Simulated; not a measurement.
# P_Ga in GaP (F-43m), charge −1

Wanted: the geometry of P_Ga at charge −1 in GaP (F-43m), and the states that it brings. We take a cell of 54 host atoms with 1 Ga taken out and 1 P put in.

Calculated with an electronic-structure code; plane-wave PAW DFT, r2SCAN and HSE06; relaxation and single points of a defect supercell at fixed charge in a uniform background.

## 1. Starting point

The cell holds 54 atoms: 26 Ga and 28 P. Its edges and angles: a = 11.565 Å, b = 11.565 Å, c = 11.565 Å, α = 60.0°, β = 60.0°, γ = 60.0°. It derives from GaP (space group F-43m). Nearest the centre at fractional (0.667, 0.333, 0.667): P47 at 0.00 Å, P24 at 2.36 Å, P40 at 2.36 Å, P28 at 2.36 Å, P22 at 2.36 Å, Ga41 at 3.85 Å, Ga11 at 3.85 Å, Ga5 at 3.85 Å. The cell carries charge −1.

Structure file:

```xyz
54
Lattice="0.0000 8.1774 8.1774 8.1774 0.0000 8.1774 8.1774 8.1774 0.0000" Properties=species:S:1:pos:R:3 pbc="T T T"
Ga    0.0000    0.0000    0.0000
P     4.0887    4.0887    4.0887
Ga    2.7258    2.7258    0.0000
P     6.8145    6.8145    4.0887
Ga    5.4517    5.4517    0.0000
P     9.5404    9.5404    4.0887
Ga    2.7258    0.0000    2.7258
P     6.8145    4.0887    6.8145
Ga    5.4516    2.7258    2.7258
P     9.5403    6.8145    6.8145
Ga    8.1774    5.4517    2.7258
P    12.2662    9.5404    6.8145
Ga    5.4517    0.0000    5.4517
P     9.5404    4.0887    9.5404
Ga    8.1774    2.7258    5.4517
P    12.2662    6.8145    9.5404
Ga   10.9033    5.4517    5.4517
P    14.9920    9.5404    9.5404
Ga    0.0000    2.7258    2.7258
P     4.0887    6.8145    6.8145
Ga    2.7258    5.4516    2.7258
P     6.8145    9.5403    6.8145
Ga    5.4517    8.1774    2.7258
P     9.5404   12.2662    6.8145
Ga    2.7258    2.7258    5.4516
P     6.8145    6.8145    9.5403
Ga    5.4516    5.4516    5.4516
P     9.5403    9.5403    9.5403
Ga    8.1774    8.1774    5.4516
P    12.2662   12.2662    9.5403
Ga    5.4517    2.7258    8.1774
P     9.5404    6.8145   12.2662
Ga    8.1774    5.4516    8.1774
P    12.2662    9.5403   12.2662
Ga   10.9033    8.1774    8.1774
P    14.9920   12.2662   12.2662
Ga    0.0000    5.4517    5.4517
P     4.0887    9.5404    9.5404
Ga    2.7258    8.1774    5.4517
P     6.8145   12.2662    9.5404
Ga    5.4517   10.9033    5.4517
P     9.5404   14.9920    9.5404
Ga    2.7258    5.4517    8.1774
P     6.8145    9.5404   12.2662
Ga    5.4516    8.1774    8.1774
P     9.5403   12.2662   12.2662
P     8.1774   10.9033    8.1774
P    12.2662   14.9920   12.2662
Ga    5.4517    5.4517   10.9033
P     9.5404    9.5404   14.9920
Ga    8.1774    8.1774   10.9033
P    12.2662   12.2662   14.9920
Ga   10.9033   10.9033   10.9033
P    14.9920   14.9920   14.9920
```

The host's dielectric constants go in as inputs: 10.68 for the electrons alone, 12.72 with the ions, computed on the host (DFPT, PBEsol).

The cell's shortest repeat is 11.6 Å.

Spin is on, and the cell's moment is fixed at 1 μB.

## 2. Relaxation, r2SCAN

Each atom starts 0.05 Å or so off its site in a random direction: a symmetric start keeps its symmetry, and would miss off-centre moves and Jahn–Teller distortions. Forces are taken on a 2×2×2 shifted mesh. The cell holds 1 electron more than the neutral one, with a uniform background that keeps it neutral on the whole. The electron count is odd, so at least one spin is unpaired; this run locks the moment at 1 μB.

Input file qm1_M1.relax/input.yaml:

```yaml
crystal:
  lattice:
    - [0.0, 2.7258125, 2.7258125]
    - [2.7258125, 0.0, 2.7258125]
    - [2.7258125, 2.7258125, 0.0]
  atoms:
    - { symbol: Ga, position: [0.0, 0.0, 0.0] }
    - { symbol: P, position: [0.75, 0.75, 0.75] }
  supercell: [3, 3, 3]
  defects: [{ substitution: { at: 46, symbol: P } }]
total_charge: -1
basis:
  ecutwfc: 500
  xc_grid: 2
hamiltonian:
  xc: r2scan
  pseudopotentials: { kind: paw, paw: { folder: soft_1 } }
kpoints:
  mp_grid: { grid: [2, 2, 2], shift: [0.5, 0.5, 0.5] }
magnetization:
  spin_polarized: true
  initial_magnetization: 1
  spin_locking: { lock_magnetization: hard }
scf:
  occupations: { method: fixed }
  max_iter: 80
output:
  forces: true
  charged_corrections:
    epsilon: 10.68
    static_epsilon: 12.72
    defect_position: [0.666667, 0.333333, 0.666667]
relax:
  f_tol: 0.02
  max_steps: 60
  random_displacement: { amplitude: 0.05, seed: 1226 }
checkpoint:
  write: "../qm1_M1.relax.run"
  compress: false
  write_wavefunctions: true
  write_every: 100000
```

On the command line:

```sh
$ dft run input.yaml --threads 32 --pin off --max-ram 84787MiB --backend cuda --events-out ev --progress --plain --runs-dir out --max-vram 78GiB
```

Numbers of over 12 decimals in the logs are rounded to 6 here.

Output:

```text
[... repeated set-up lines and file paths are left out, and long positions are rounded to six places ...]
Warning: This run holds its total moment fixed (magnetization.spin_locking.lock_magnetization: hard) and mixes its density by anderson or broyden (scf.mixing.algorithm, typed or taken by auto). [...]
Engine: dft, aarch64-unknown-linux-gnu
Pseudopotentials: kind: paw
Pseudopotential: Ga, paw, valence charge 13, recommended cutoff 500 eV (meta_gga), soft_1/Ga.paw
Pseudopotential: P, paw, valence charge 5, recommended cutoff 500 eV (meta_gga), soft_1/P.paw
Functional definition: r2SCAN
  parameter k0 = 0.174
  parameter k1 = 0.065
  parameter a1 = 4.9479
  exchange = r2scan_x(k0 = k0, k1 = k1, a1 = a1)
  correlation = r2scan_c
[...]
Crystal: 54 atoms, lattice volume = 1093.658 Å³
Basis set: ecut = 500 eV, 27725 PW (Γ), exchange–correlation on 180×180×180 points (8 copies of the dense FFT grid, shifted against one another)
Bands: 294, of which v1, the nominal top of the filled ones, is band 240 counted from 1 (239 counted from 0)
Symmetry: 1 space group operations
k-points: 4 of 8 (time reversal used)
Non-local potential: Ga, projectors of the file, l = 0: 2, l = 1: 2, l = 2: 3, l = 3: 1
Non-local potential: P, projectors of the file, l = 0: 2, l = 1: 2, l = 2: 1
PAW form: soft (Blöchl's): semilocal exchange-correlation on the pseudo side does not see the compensation charge
PAW frozen core: Ga, regenerated for the run's functional (the file was generated under x = pbe(κ = 0.804, μ = 0.219515), c = pbe(β = 0.066725))
PAW frozen core: P, regenerated for the run's functional (the file was generated under x = pbe(κ = 0.804, μ = 0.219515), c = pbe(β = 0.066725))
PAW one-centre angular grid: Ga, 590 points (default); XC on 160 Gauss nodes
PAW one-centre angular grid: P, 302 points (default); XC on 160 Gauss nodes
Initial density: superposition of atomic densities (chi_scale 0.1, normalization cell)
Starting moments: Σ|m| = 1 μB on 54 of 54 sites
Initial wavefunctions: pseudopotential atomic-orbital guess
[...]
Functional: x = r2scan, c = r2scan; τ floored in thin density (d = 2e-4 eV/Å³)
SCF iter   1: F=—  HF=-119819.838502 eV  |Δ(HF+E_count)|=         —  Δρ=2.35e-2 (↑2.27e-2 ↓2.35e-2)  dr2=2.26e1  dr2_τ=1.37e-1  dr2_m=2.19e-2  M=1.000 μB ∫|m|=1.000 μB  Hψ=7602
preconditioner: auto → Resta (q_TF=auto, 2.378 Å⁻¹)  ε∞=4.1  [insulator: Δε(μ)=0.035 eV  Ē_g=13.879 eV  n_scr=258 (ndim 8)  ℏωp=24.6 eV  f_vac=0.000  ε∞_Penn≈4.1]
spin=Collinear: Resta preconditioning applied to the charge; magnetization (m = ρ↑ − ρ↓) channel mixes plain (no charge-response kernel on spin).
SCF iter   2: F=—  HF=-119818.841732 eV  |Δ(HF+E_count)|=   9.97e-1  Δρ=1.77e-2 (↑1.77e-2 ↓1.75e-2)  dr2=1.12e1  dr2_τ=1.54e-2  dr2_m=1.15e-3  M=1.000 μB ∫|m|=1.031 μB  Hψ=2594  κ⁻¹=1.0e0(r=1)
[...]
SCF iter  11: F=-119819.453518 eV  HF=-119819.453516 eV  |Δ(HF+E_count)|=   8.99e-6  Δρ=1.22e-5 (↑1.14e-5 ↓1.22e-5)  dr2=3.92e-6  dr2_τ=3.10e-8  dr2_m=1.94e-8  M=1.000 μB ∫|m|=1.057 μB  Hψ=6829
SCF 1 converged in 11 iterations: F = -119819.453518 eV  dr2 = 3.92e-6
  greatest PAW one-centre occupation: 0.993 electrons in one spin orbital (limit 2), on the Ga atom at site 8 (counted from 0), in its partial waves of l = 2
relax step   1: F+E_penalty+E_count = -119819.45351770 eV  Δ(F+E_penalty+E_count) = +0.000e0 eV  max|allowed force component| = 9.644e-1 eV/Å  Δτ_max = 0.0000 Å  (11 SCF iters, dr2 threshold 1.00e-5 eV, accepted)
[...]
Starting moments: Σ|m| = 1 μB on 54 of 54 sites; this step starts from the density that it was given
[...]
iter 1 solved again at ethr=3.41e-5 eV; its pass at ethr=3.10e-3 eV (dr2=1.64e-1 eV) is discarded
SCF iter   1: F=—  HF=-119819.882625 eV  |Δ(HF+E_count)|=         —  Δρ=2.50e-3 (↑2.30e-3 ↓2.50e-3)  dr2=1.67e-1  dr2_τ=4.19e-2  dr2_m=5.29e-4  M=1.000 μB ∫|m|=1.056 μB  Hψ=7329
[...]
SCF 2 converged in 8 iterations: F = -119820.171815 eV  dr2 = 4.78e-6
[...]
SCF 3 converged in 9 iterations: F = -119820.335807 eV  dr2 = 2.51e-6
[...]
SCF 4 converged in 9 iterations: F = -119820.368560 eV  dr2 = 1.60e-6
[...]
SCF 5 converged in 7 iterations: F = -119820.388218 eV  dr2 = 1.48e-6
[...]
SCF 6 converged in 9 iterations: F = -119820.388760 eV  dr2 = 5.53e-8
[...]
SCF 7 converged in 9 iterations: F = -119820.389929 eV  dr2 = 3.24e-8
[...]
SCF 8 converged in 9 iterations: F = -119820.390241 eV  dr2 = 1.38e-8
[...]
SCF iter   2: F=-119820.390241 eV  HF=-119820.390241 eV  |Δ(HF+E_count)|=   4.69e-9  Δρ=4.52e-7 (↑4.52e-7 ↓4.46e-7)  dr2=8.49e-9  dr2_τ=2.49e-11  dr2_m=3.61e-11  M=1.000 μB ∫|m|=1.127 μB  Hψ=4831
SCF 9 converged in 2 iterations: F = -119820.390241 eV  dr2 = 8.49e-9
[...]
NSCF: frozen V_eff on 4 k-points
the band table was solved once a step of the walk had ended and its energy, with any forces and stress, was formed, with the checks that follow a solve (8438 applications of the Hamiltonian). They found nothing against the state; [...]
SCF converged after 2 iterations
Stability not checked: this state was not tested for a lower state beside it, because the mixer in use, unlike msr1, does not test its closes by its own steps (another_mixer; see scf.mixing.algorithm and scf.lower_state_search)
Magnetization: 1.0000 μB (240.0000 up, 239.0000 down)
Absolute magnetization: 1.1300 μB (∫|ρ↑−ρ↓|, with the PAW one-centre terms)
Spin contamination: 0.0138 ħ² per cell (⟨S²⟩ above its minimum at these occupations)
Per-site moments (μB) at R_I (Å): [(0.000520844, 0.974248), (0.00293255, 0.969781), (0.000482829, 0.974098), [... 6 left out ...]
Free energy (F): -119820.390241 eV
Harris-Foulkes:  -119820.390241 eV  (|F-HF|=6.65e-9)
Internal energy: -119820.390241 eV  (E = F + TS)
E sigma→0 (E₀):  -119820.390241 eV
Fermi energy:    8.421169 (↑ 8.421169, ↓ 8.360045) eV
--- Per-component energies (eV) ---
  E_band       = -1769.389061
  E_kinetic    = 4830.941265
  E_local      = -44308.130893  (includes V_loc(G=0)·N_el)
  E_nonlocal   = -1468.143264
  E_hartree    = 26785.874781
  E_xc         = -3413.704969
  E_vxc        = -3345.036008  (∫ρ·V_xc dr)
  E_paw        = -68032.683029  (= ΣΔE_a)
  E_vpaw       = -11211.017844  (= ΣTr[D̂ρ^β])
  E_aug_tail   = 0.000798  (compensation charges beyond the density's cutoff)
  E_vtau       = 160.247591  (kinetic-family band-sum trace: ∫τ·v_τ [+ j·A + Jᵃ·Aᵃ] dr)
  E_ewald      = -34195.021648
  E_core_change = -19.523281  (= ΣΔE_core)
  E_smearing   = -0.000000  (= −TS)
  E_closure    = 0.000000  (closes the sum)
  E_deformation_potential = -13.407290  (in the stress; not in F)
  Σ components = -119820.390241   (vs F -119820.390241, Δ=0.00e0)
--- Forces (eV/Å), atoms counted from 1 ---
  atom   1  Ga     0.00086665    -0.00191231     0.00115765
  atom   2  P      0.00023344     0.00044200    -0.00133039
  [... 2 atoms left out ...]
  atom   5  Ga     0.00139584    -0.00228606    -0.00540528
  [... 1 atom left out ...]
  [... 48 more lines of this table ...]
  max |Σ_I F_I| component: 4.83e-4 eV/Å
--- Charged-cell corrections in eV (Makov–Payne, q = -1.000 e, ε = 12.720) ---
  F (periodic)     = -119820.390241  (uncorrected; the corrections below are reported, never added to it)
  E_corr1          = +0.158677  (monopole, q²α_M/2εL)
  F Makov-Payne    = -119820.231564  (F + E_corr1; no measured alignment; for a localised charge, not one spread in a band: unchecked)
  no potential alignment in this run, which stands beside a crystal: run the host's input off dft write-host-input, and read the two finished runs by dft place-levels (neither reads a slab, a wire or a sheet, whose cell leaves a vacuum)
--- Band table (eV; the first three rows and the last of 8) ---
  k-point 0 ↑: bands = ["-8.3131", "-8.3128", "-8.3077", "-8.3021", "-8.2935", "-8.2920", "-8.2891", "-8.2812", "-8.2792", "-8.2767", [... rest cut ...]
  k-point 1 ↑: bands = ["-8.3160", "-8.3129", "-8.3087", "-8.3041", "-8.2934", "-8.2915", "-8.2892", "-8.2805", "-8.2764", "-8.2747", [... rest cut ...]
--- Relaxed structure (8 steps of the walk, 8 accepted, 0 SCFs on fresh bases) ---
  F+E_penalty+E_count = -119820.39024074 eV   max|allowed force component| = 1.809e-2 eV/Å
  atoms:
    - { symbol: Ga, position: [-0.000763, 0.001899, -0.000662] }
    - { symbol: P, position: [0.249436, 0.251552, 0.249407] }
    [... 2 atoms left out ...]
    - { symbol: Ga, position: [0.002530, 0.000380, 0.665401] }
    [... 1 atom left out ...]
  [... 48 more lines of this table ...]
```

It took 24 s on 1 × NVIDIA GB200 with 32 threads of Arm Neoverse V2, shared host; peak memory 4.9 GiB.

Step by step:

```
step  energy less that of the first step (eV)  largest force component (eV/Å)
   1                                   0.0000                          0.9644
   2                                  -0.7183                          0.5014
   3                                  -0.8823                          0.3305
   4                                  -0.9150                          0.3349
   5                                  -0.9347                          0.0672
   6                                  -0.9352                          0.0698
   7                                  -0.9364                          0.0348
   8                                  -0.9367                          0.0181
```

The atoms that moved most (Å, from the sites as typed, ahead of the random displacement, the mean shift of all atoms taken out):

```
atom      dx      dy      dz  length
 P47  -0.228   0.259  -0.226   0.412
 P40  -0.065   0.057   0.064   0.107
 P24   0.063   0.056  -0.065   0.106
 P22  -0.051  -0.056  -0.053   0.092
Ga53  -0.032  -0.056  -0.032   0.072
Ga51   0.054   0.028  -0.029   0.067
Ga35  -0.029   0.028   0.054   0.067
 P28  -0.041   0.033  -0.041   0.067
```

The largest force component ends at 0.0181 eV/Å, within the tolerance of 0.02 eV/Å. The energy fell by 0.94 eV, counted from the randomly displaced start.

Neighbours of P47 at the end:

```
atom  distance (Å)
 P40         2.349
 P24         2.350
 P22         2.375
 P28         2.706
 Ga5         3.534
Ga37         3.535
Ga41         3.554
Ga43         3.863
Ga11         3.863
 Ga9         3.888
Ga25         3.888
Ga45         3.901
Ga29         3.902
```

(Continued in part 2 of 2.)

[Logs are printed without paths, hosts, clocks, repeated set-up lines and the standing remarks that a program may print on its own settings, such as how far it seeks lower states.]

[Hosts, paths, dates, database ids (printed as entryN), source tags and the programs' standing remarks are cut or masked in the printed files.]

[A defect's name tells the site on which it was built; relaxed atoms can leave that site.]

[For some hosts the program warned that the k-mesh of the response run may be too coarse for force constants and the static dielectric constant; such warnings are not shown here.]
